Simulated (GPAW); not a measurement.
## Dielectric function and optical constants of BN (Qingsongite)

It takes space group F-43m (No. 216, cubic). The conventional cell has a = 3.615 Å, b = 3.615 Å, c = 3.615 Å, α = 90.00°, β = 90.00°, γ = 90.00°. N has 4 B at 1.57 Å nearest. Nearest to B lie 4 N at 1.57 Å. Farther neighbours and most contacts between anions are not listed.

```
N B
1.0
     0.00000    1.80750    1.80750
     1.80750    0.00000    1.80750
     1.80750    1.80750    0.00000
N B
1 1
Direct
  0.75000 0.75000 0.75000
  0.00000 0.00000 0.00000
```

```yaml
method: DFT, PBE, plane-wave PAW (GPAW data sets), scalar-relativistic, RPA, optical limit
program: GPAW 26.7.0
settings: response mesh 17×17×17, line width 0.12 eV, local field cutoff 50 eV, cutoff 550 eV, RPA kernel
cost: 1 run, 3.5 s in all on 1 thread of Arm Neoverse V1, shared host (the runs of this entry)
notes: Excitons and phonon-assisted transitions are missing; PBE gaps are as a rule too small, which pulls the onset down and ε∞ up.
electronic_dielectric_constant_eps_infinity_mean_over_x_y_and_z_by_symmetry_where_fewer_were_run_rpa: 4.52
main_peak_of_im_epsilon_first_axis: 12.2 eV
```

At this level (PBE, RPA) BN has ε∞ = 4.52 and n = 2.13 at 1550 nm, and Im ε peaks at 12.2 eV. Local fields change the static value along x from 4.70 to 4.52 (-4 %).

[Machine, clock and banner lines and Python warnings are left out of the logs.]

[Logs are printed without paths, hosts, clocks, repeated set-up lines and the standing remarks that a program may print on its own settings, such as how far it seeks lower states.]

[Hosts, paths, dates, database ids (printed as entryN), source tags and the programs' standing remarks are cut or masked in the printed files.]
